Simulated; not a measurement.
In doubt: masses and optical values from hybrid runs of this build are listed as unsure, which bears on the screening that GW takes from such a start.

Rows from a G0W0 calculation on SrZrS3 (Pnma) (G0W0 on HSE06, plane waves, PAW; 2×2×2 mesh, 647 empty bands, screening to 72 eV), in eV. Spin-orbit coupling is left out.

```
row      Σx     Σc     Vxc     Z
  A  -18.28   2.17  -16.22  0.77
  B   -9.57  -4.14  -14.08  0.78
  C  -18.23   2.09  -16.24  0.77
  D   -9.31  -4.21  -13.88  0.78
```

**Question.** Which rows are filled states and which are empty ones, and how can one tell?

Filled: A and C. Empty: B and D. The sign of Σc tells: for a filled state bare exchange, which holds its interaction with itself, lies below Vxc (Σx − Vxc is -2.0 eV or lower here) and screening gives part back as a positive Σc. For an empty state Σx lies above Vxc (+4.5 eV or more) and the Coulomb hole leaves Σc negative.

Cost of the run (G0W0, HSE06, SrZrS3, 20 atoms, k-mesh 2×2×2, cutoff 420 eV, 647 empty bands, screening cutoff 72 eV, contour deformation): 50 s of wall time on 1 × NVIDIA GB200 with 32 threads of Arm Neoverse V2, shared host.

[Paths, hosts, dates, memory and timing lines, banners, echoed tables and standing remarks are left out of the program output.]

[Logs are printed without paths, hosts, clocks, repeated set-up lines and the standing remarks that a program may print on its own settings, such as how far it seeks lower states.]

[Runs of the session that timed out or met a known fault of the program may be left out.]

[Cells called generated may have been cut or substituted from an entry of the Crystallography Open Database or the Materials Project.]

[Hosts, paths, dates, database ids (printed as entryN), source tags and the programs' standing remarks are cut or masked in the printed files.]
